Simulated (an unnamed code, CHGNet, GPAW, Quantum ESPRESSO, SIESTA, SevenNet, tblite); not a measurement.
# Running Cu3Au-type CuAu3, size series (48 atoms) with SIESTA

Aim: run Cu3Au-type CuAu3, size series (48 atoms) in SIESTA and see how near its forces come to a plane-wave reference.

Calculated with SIESTA 5.4.2; the method is named at each step.

In doubt: a PseudoDojo file used here is known to give poor structures and forces (steps 2, 3), which bears on pressures, cells, forces and phonons.

**1. The structure**

The cell holds 48 atoms: 12 Cu and 36 Au. Cell: a = 7.960 Å, b = 7.960 Å, c = 11.940 Å, α = 90.0°, β = 90.0°, γ = 90.0°. It derives from CuAu3 (Cu3Au-type), repeated 2×2×3. Cu3Au-type CuAu3 (cell 3.98, 3.98, 3.98, 90, 90, 90), 2 x 2 x 3 conventional cells; every coordinate displaced by a Gaussian of 0.08 Å. Then every atom was moved at random, 0.05 Å r.m.s. a Cartesian component.

The yardstick, on the same geometry:

| Property | Result |
| --- | --- |
| method | Kohn-Sham DFT, PBE, PAW, plane waves (unnamed code); cutoff 420 eV, Γ point, fermi-dirac smearing of 0.05 eV; PAW set soft_2 |
| r.m.s. force component | 1.054 eV/Å |
| longest force | 4.5 eV/Å |
| pressure | 13.01 GPa |
| SCF cycles | 11 |
| time | 19 s on 4 threads of Arm Neoverse V1, shared host |
| CPU time | 71 s |

**2. PBE, DZP, shift 0.01 Ry, mesh 500 Ry**

Method: Kohn-Sham DFT, PBE, PseudoDojo 0.4.1 norm-conserving pseudopotentials (converted to PSML), numerical atomic orbitals (DZP), diagonalisation.

The .psml files are PseudoDojo norm-conserving potentials that we converted to this format, checked against plane waves on the same files for H, C, O, Si, Ge and Ca alone.

The input, input.fdf:

```
SystemLabel cell
NumberOfAtoms 48
NumberOfSpecies 2
%block ChemicalSpeciesLabel
  1 29 Cu
  2 79 Au
%endblock ChemicalSpeciesLabel
LatticeConstant 1.0 Ang
%block LatticeVectors
  7.96000 0.00000 0.00000
  0.00000 7.96000 0.00000
  0.00000 0.00000 11.94000
%endblock LatticeVectors
PAO.BasisSize DZP
PAO.EnergyShift 0.01 Ry
XC.Functional GGA
XC.Authors PBE
MeshCutoff 500 Ry
%block kgrid_Monkhorst_Pack
  1 0 0 0.0
  0 1 0 0.0
  0 0 1 0.0
%endblock kgrid_Monkhorst_Pack
SolutionMethod diagon
OccupationFunction FD
ElectronicTemperature 580 K
SCF.Mixer.Method Pulay
SCF.Mixer.Weight 0.05
SCF.Mixer.History 8
SCF.Mix Hamiltonian
MaxSCFIterations 300
SCF.DM.Tolerance 1e-04
SCF.H.Tolerance 1.0e-3 eV
WriteForces T
Write.HirshfeldPop T
Write.VoronoiPop T
Write.DM F
Write.H F
XML.Write F
AtomicCoordinatesFormat Fractional
%block AtomicCoordinatesAndAtomicSpecies
  0.02112 0.00150 0.00849 1
  0.01713 0.26668 0.15585 2
  0.24612 0.01883 0.17378 2
  0.25677 0.25366 0.99985 2
  0.98715 0.97805 0.32554 1
  0.00795 0.26147 0.50307 2
  0.29821 0.98550 0.50810 2
  0.24106 0.24375 0.33201 2
  0.00804 0.00365 0.66858 1
  0.99063 0.22549 0.82755 2
  0.25251 0.01331 0.82834 2
  0.25617 0.23994 0.66675 2
  0.99492 0.52370 0.00101 1
  0.98956 0.75920 0.16129 2
  0.25266 0.51472 0.15312 2
  0.24618 0.75651 0.99456 2
  0.00710 0.50939 0.34016 1
  0.00140 0.75470 0.48730 2
  0.25919 0.48475 0.49249 2
  0.24737 0.74724 0.34447 2
  0.99436 0.48875 0.66533 1
  0.99937 0.75114 0.83586 2
  0.27434 0.49527 0.82946 2
  0.23884 0.74869 0.66511 2
  0.49870 0.00120 0.99413 1
  0.49408 0.25303 0.16154 2
  0.76124 0.00688 0.17585 2
  0.74911 0.24574 0.00026 2
  0.50089 0.02312 0.33305 1
  0.50061 0.24320 0.50078 2
  0.74934 0.01193 0.50986 2
  0.75292 0.26600 0.32755 2
  0.50730 0.00379 0.66390 1
  0.51911 0.24781 0.84400 2
  0.72991 0.01000 0.83440 2
  0.74622 0.25760 0.65977 2
  0.52648 0.48484 0.00370 1
  0.49372 0.75973 0.17132 2
  0.76499 0.50563 0.17230 2
  0.77946 0.75618 0.98509 2
  0.50129 0.47658 0.33590 1
  0.50517 0.76289 0.50213 2
  0.73995 0.51165 0.49315 2
  0.75932 0.77664 0.34998 2
  0.48686 0.47974 0.67573 1
  0.50884 0.72863 0.83286 2
  0.76955 0.49333 0.85360 2
  0.75012 0.74248 0.67403 2
%endblock AtomicCoordinatesAndAtomicSpecies
```

Command:

```
$ OMP_NUM_THREADS=1 mpirun -np 2 siesta < input.fdf > output.txt
```

Log:

```text
Version         : 5.4.2
reinit: System Name:
reinit: System Label: cell
initatom: Reading input for the pseudopotentials and atomic orbitals ----------
Species number:   1 Atomic number:   29 Label: Cu
Species number:   2 Atomic number:   79 Label: Au
Ground state valence configuration (from tables):   4s01  4p00  3d10  4f00
Ground state valence configuration (from tables):   6s01  6p00  5d10  5f00
---- Processing specs for species: Cu
GGA--PBE XC_GGA_X_PBE--XC_GGA_C_PBE pb
Semicore shell(s) with  8 electrons included in the valence for Cu
---- Processing specs for species: Au
GGA--PBE XC_GGA_X_PBE--XC_GGA_C_PBE pb
Semicore shell(s) with  8 electrons included in the valence for Au
Semicore shell(s): 3s 3p
Fallback to non-perturbative polarization scheme for Cu
Please see the manual if this is not desired in principle
Semicore shell(s): 5s 5p
Fallback to non-perturbative polarization scheme for Au
Please see the manual if this is not desired in principle
Cu pseudopotential only contains V_ls up to l=2 -- lmxkb reset.
Using PAO.SplitTailNorm
%block ChemicalSpeciesLabel
    1   29 Cu                      # Species index, atomic number, species label
    2   79 Au                      # Species index, atomic number, species label
%endblock ChemicalSpeciesLabel
%block PAO.Basis                 # Define Basis set
Cu                    5                    # Species label, number of l-shells
 n=3   0   1                         # n, l, Nzeta
   2.152
   1.000
 n=4   0   2                         # n, l, Nzeta
   6.292      4.520
   1.000      1.000
 n=3   1   1                         # n, l, Nzeta
   2.384
   1.000
 n=4   1   1                         # n, l, Nzeta
   6.292
   1.000
 n=3   2   2                         # n, l, Nzeta
   4.057      2.474
   1.000      1.000
Au                    5                    # Species label, number of l-shells
 n=5   0   1                         # n, l, Nzeta
[...]
n=6   0   2                         # n, l, Nzeta
   6.130      4.444
   1.000      1.000
 n=5   1   1                         # n, l, Nzeta
[...]
1.000
 n=6   1   1                         # n, l, Nzeta
   6.130
   1.000
 n=5   2   2                         # n, l, Nzeta
   4.668      3.122
   1.000      1.000
%endblock PAO.Basis
coor:   Atomic-coordinates input format  =     Fractional
siesta: System type = bulk
initatomlists: Number of atoms, orbitals, and projectors:     48   912  1116
siesta: ******************** Simulation parameters ****************************
Total number of electrons:   912.000000
Total ionic charge:   912.000000
 Kpoints in:            1 . Kpoints trimmed:            1
siesta: k-grid: Number of k-points = 1
siesta: k-points from Monkhorst-Pack grid
siesta: k-cutoff (effective) =     3.980 Ang
siesta: k-point supercell and displacements
siesta: k-grid:     1     0     0      0.000
siesta: k-grid:     0     1     0      0.000
siesta: k-grid:     0     0     1      0.000
                     ====================================
                        Single-point calculation
                     ====================================
outcell: Unit cell vectors (Ang):
        7.960000    0.000000    0.000000
        0.000000    7.960000    0.000000
        0.000000    0.000000   11.940000
outcell: Cell vector modules (Ang)   :    7.960000    7.960000   11.940000
outcell: Cell angles (23,13,12) (deg):     90.0000     90.0000     90.0000
outcell: Cell volume (Ang**3)        :    756.5375
Gamma-point calculation with interaction between periodic images
Gamma-point calculation with interaction between periodic images
Some features might not work optimally:
Some features might not work optimally:
e.g. DM initialization from atomic data
e.g. DM initialization from atomic data
new_DM -- step:     1
Initializing Density Matrix...
Attempting to read DM from file... Failed...
DM filled with atomic data:
InitMesh: MESH = 108 x 108 x 162 = 1889568
InitMesh: Mesh cutoff (required, used) =   500.000   508.772 Ry
stepf: Fermi-Dirac step function
        iscf     Eharris(eV)        E_KS(eV)     FreeEng(eV)     dDmax    Ef(eV) dHmax(eV)
   scf:    1  -204664.553513  -206249.100099  -206249.743358  3.550635  2.480930 60.037164
   scf:    2  -207126.797452  -206816.322966  -206816.862309  1.251224  0.889549 27.833003
   scf:    3  -206992.691779  -206931.509964  -206931.834427  0.438071  0.257497 11.929764
   scf:    4  -206988.006978  -206961.690701  -206961.985233  0.300169 -0.062212 10.431639
   scf:    5  -207056.780725  -207018.754586  -207019.038441  0.843435 -1.013509  4.230046
   scf:    6  -207028.145201  -207024.932477  -207025.238671  0.304493 -1.332634  2.564086
[...]
scf:   21  -207026.114694  -207026.114666  -207026.460390  0.000258 -1.486013  0.002155
   scf:   22  -207026.114709  -207026.114688  -207026.460393  0.000124 -1.485988  0.001160
   scf:   23  -207026.114688  -207026.114688  -207026.460393  0.000074 -1.486019  0.000786
SCF Convergence by DM+H criterion
max |DM_out - DM_in|         :     0.0000740962
max |H_out - H_in|      (eV) :     0.0007859714
SCF cycle converged after 23 iterations
Using DM_out to compute the final energy and forces
siesta: E_KS(eV) =          -207026.1147
siesta: E_KS - E_eggbox =   -207026.1147
siesta: Atomic forces (eV/Ang):
     1   -0.415942    0.384583   -0.501636
     2   -1.865746    0.160632    0.670967
     3    0.389984   -2.615972   -0.559144
     4   -0.162398    0.020380   -1.576742
     5    1.420680    1.611751    0.524165
     6   -0.836038   -0.915477   -0.394672
[...]
46   -0.347113    1.026303    0.303483
    47   -0.289691   -0.413765   -2.912483
    48    0.463485   -0.249556   -0.768072
----------------------------------------
   Tot   -0.008062    0.006760   -0.015966
----------------------------------------
   Max    4.604856
   Res    1.240554    sqrt( Sum f_i^2 / 3N )
----------------------------------------
   Max    4.604856    constrained
Stress tensor Voigt[x,y,z,yz,xz,xy] (kbar):     -120.41     -117.72     -101.70       -2.70        2.46        5.43
(Free)E + p*V (eV/cell)  -206972.9727
Target enthalpy (eV/cell)  -207026.4604
siesta: Program's energy decomposition (eV):
siesta: Ebs     =    -30845.490892
siesta: Eions   =    258766.806887
siesta: Ena     =     21266.773806
siesta: Ekin    =     70111.093815
siesta: Enl     =     -8500.508607
siesta: DEna    =      1934.575097
siesta: DUscf   =        80.915540
siesta: Ex      =    -31276.517817
siesta: Ec      =     -1875.639634
siesta: Exc     =    -33152.157451
siesta: Eharris =   -207026.114688
siesta: Etot    =   -207026.114688
siesta: FreeEng =   -207026.460393
siesta: Final energy (eV):
siesta:  Band Struct. =  -30845.490892
siesta:       Kinetic =   70111.093815
siesta:       Hartree =   45832.584952
siesta:         Exch. =  -31276.517817
siesta:         Corr. =   -1875.639634
siesta:   Exch.-corr. =  -33152.157451
siesta:  Ion-electron = -166399.109427
siesta:       Ion-ion = -123418.526577
siesta:         Total = -207026.114688
siesta:         Fermi =      -1.486019
siesta: Stress tensor (static) (eV/Ang**3):
siesta:    -0.075151    0.003389    0.001537
siesta:     0.003389   -0.073476   -0.001683
siesta:     0.001537   -0.001683   -0.063475
siesta: Cell volume =        756.537504 Ang**3
siesta: Pressure (static):
siesta:                Solid            Molecule  Units
siesta:           0.00077003          0.00053921  Ry/Bohr**3
siesta:           0.07070066          0.04950770  eV/Ang**3
siesta:         113.27495157         79.32008399  kBar
    Orbital volume contribution        =          26.517242 eV
    (Free)E + p_basis*V_orbitals       =     -206999.943151 eV
    (Free)Eharris+ p_basis*V_orbitals  =     -206999.943151 eV
Hirshfeld Atomic Populations:
Atom #   charge [q] valence [e]  Species
     1     0.091368   18.908632  Cu
     2    -0.017326   19.017326  Au
     3    -0.018593   19.018593  Au
     4    -0.045700   19.045700  Au
     5     0.094233   18.905767  Cu
     6    -0.030235   19.030235  Au
     7    -0.005052   19.005052  Au
     8    -0.049761   19.049761  Au
     9     0.091006   18.908994  Cu
[...]
13     0.090673   18.909327  Cu
[...]
17     0.091678   18.908322  Cu
[...]
21     0.094190   18.905810  Cu
[...]
--------------------
 Total    -0.000113
Voronoi Atomic Populations:
Atom #   charge [q] valence [e]  Species
[...]
37    -0.092572   19.092572  Cu
[...]
41    -0.091091   19.091091  Cu
[...]
45    -0.087019   19.087019  Cu
    46     0.033107   18.966893  Au
    47     0.052358   18.947642  Au
    48    -0.006440   19.006440  Au
--------------------
 Total    -0.000114
```

Banners, paths, timers and routine set-up lines are dropped from the logs unmarked, and long logs keep their key lines alone; longer cuts are marked.

Against the reference:

| Property | Result |
| --- | --- |
| r.m.s. force component | 1.241 eV/Å |
| r.m.s. difference of force components | 191.6 meV/Å |
| longest difference of force vectors | 754.6 meV/Å |
| force difference over r.m.s. force | 18.17 % |
| slope of forces against the reference's | 1.176 |
| correlation of force components | 0.9993 |
| pressure | 11.33 GPa |
| pressure difference | -1.678 GPa |

Length of the force difference by element (eV/Å):

| element | atoms | mean | most |
| --- | --- | --- | --- |
| Au | 36 | 0.33 | 0.75 |
| Cu | 12 | 0.20 | 0.35 |

Local excerpt of 11 atoms (numbers count through the whole input) about Au7, which bears the longest force; x, y, z are measured from there.

```
atom      x      y      z  distance (Å)  Hirshfeld charge (e)     Fx     Fy  Fz (eV/Å)
 Au7   0.00   0.00   0.00          0.00                 -0.01  -4.60   2.36      -0.91
Au42   1.65  -1.77  -0.07          2.42                 -0.01   1.83  -3.37       0.37
Cu33   1.66   0.15   1.86          2.50                  0.10   0.28  -0.32       1.32
Au30   1.61   2.05  -0.09          2.61                 -0.01   0.58   1.50      -0.65
Cu29   1.61   0.30  -2.09          2.66                  0.09   0.18  -0.51      -0.40
Au24  -0.47  -1.89   1.87          2.70                 -0.06  -0.13  -0.77       0.37
Au20  -0.40  -1.90  -1.95          2.75                 -0.05   1.05   0.23      -2.42
Au12  -0.33   2.03   1.89          2.79                 -0.04  -0.31   0.75      -0.03
 Au8  -0.45   2.06  -2.10          2.98                 -0.05  -0.13   0.55       0.71
Au18  -2.36  -1.84  -0.25          3.00                 -0.03   0.81   0.19       3.42
 Cu9  -2.31   0.14   1.92          3.00                  0.09  -0.41  -0.50      -0.59
```

Forces lie 18 % from the reference's.

**3. PBE, DZP, shift 0.01 Ry, mesh 200 Ry**

Method: Kohn-Sham DFT, PBE, PseudoDojo 0.4.1 norm-conserving pseudopotentials (converted to PSML), numerical atomic orbitals (DZP), diagonalisation.

input.fdf, as its differences from that of step 2:

```diff
@@ -17,3 +17,3 @@
 XC.Authors PBE
-MeshCutoff 500 Ry
+MeshCutoff 200 Ry
 %block kgrid_Monkhorst_Pack
```

Log:

```text
Version         : 5.4.2
reinit: System Name:
reinit: System Label: cell
initatom: Reading input for the pseudopotentials and atomic orbitals ----------
Species number:   1 Atomic number:   29 Label: Cu
Species number:   2 Atomic number:   79 Label: Au
Ground state valence configuration (from tables):   4s01  4p00  3d10  4f00
Ground state valence configuration (from tables):   6s01  6p00  5d10  5f00
---- Processing specs for species: Cu
GGA--PBE XC_GGA_X_PBE--XC_GGA_C_PBE pb
Semicore shell(s) with  8 electrons included in the valence for Cu
[... lines left out ...]
stepf: Fermi-Dirac step function
        iscf     Eharris(eV)        E_KS(eV)     FreeEng(eV)     dDmax    Ef(eV) dHmax(eV)
[... lines left out ...]
SCF Convergence by DM+H criterion
[... lines left out ...]
SCF cycle converged after 23 iterations
[... lines left out ...]
   Max    4.594585
[... lines left out ...]
   Max    4.594585    constrained
Stress tensor Voigt[x,y,z,yz,xz,xy] (kbar):     -120.81     -118.09     -102.07       -2.49        2.59        5.60
[... lines left out ...]
siesta: FreeEng =   -207026.561290
[... lines left out ...]
siesta:         Total = -207026.215554
siesta:         Fermi =      -1.486031
siesta: Stress tensor (static) (eV/Ang**3):
siesta:    -0.075407    0.003496    0.001618
siesta:     0.003496   -0.073705   -0.001555
siesta:     0.001618   -0.001555   -0.063705
siesta: Cell volume =        756.537504 Ang**3
siesta: Pressure (static):
siesta:                Solid            Molecule  Units
siesta:           0.00077262          0.00054190  Ry/Bohr**3
siesta:           0.07093912          0.04975468  eV/Ang**3
siesta:         113.65699577         79.71579071  kBar
    Orbital volume contribution        =          26.517242 eV
    (Free)E + p_basis*V_orbitals       =     -207000.044048 eV
    (Free)Eharris+ p_basis*V_orbitals  =     -207000.044048 eV
Hirshfeld Atomic Populations:
Atom #   charge [q] valence [e]  Species
     1     0.091347   18.908653  Cu
     2    -0.017328   19.017328  Au
     3    -0.018575   19.018575  Au
     4    -0.045685   19.045685  Au
     5     0.094211   18.905789  Cu
[...]
9     0.090976   18.909024  Cu
[...]
--------------------
 Total    -0.000109
Voronoi Atomic Populations:
Atom #   charge [q] valence [e]  Species
[...]
41    -0.094404   19.094404  Cu
[...]
45    -0.089597   19.089597  Cu
[...]
47     0.051436   18.948564  Au
    48    -0.005484   19.005484  Au
--------------------
 Total    -0.000103
```

Numbers from this run, and their distance from the reference:

- r.m.s. force component: 1.24 eV/Å
- r.m.s. difference of force components: 191.3 meV/Å
- longest difference of force vectors: 747.7 meV/Å
- force difference over r.m.s. force: 18.14 %
- slope of forces against the reference's: 1.175
- correlation of force components: 0.9992
- pressure: 11.37 GPa
- pressure difference: -1.64 GPa
- energy less the same-level run's: -2.102 meV/atom
- r.m.s. force difference from the same-level run: 7.586 meV/Å

Against the first run (18 %), the force difference from the reference is 18 %: the change moves forces by 7.6 meV/Å r.m.s., so most of the difference comes from elsewhere.

(Continued in part 2 of 2.)

[Also dropped from logs without a mark: logging warnings of Python, and SIESTA's first energy breakdown and zero terms.]

[Logs are printed without paths, hosts, clocks, repeated set-up lines and the standing remarks that a program may print on its own settings, such as how far it seeks lower states.]

[Hosts, paths, dates, database ids (printed as entryN), source tags and the programs' standing remarks are cut or masked in the printed files.]

[This study's Quantum ESPRESSO runs used version 7.5.]
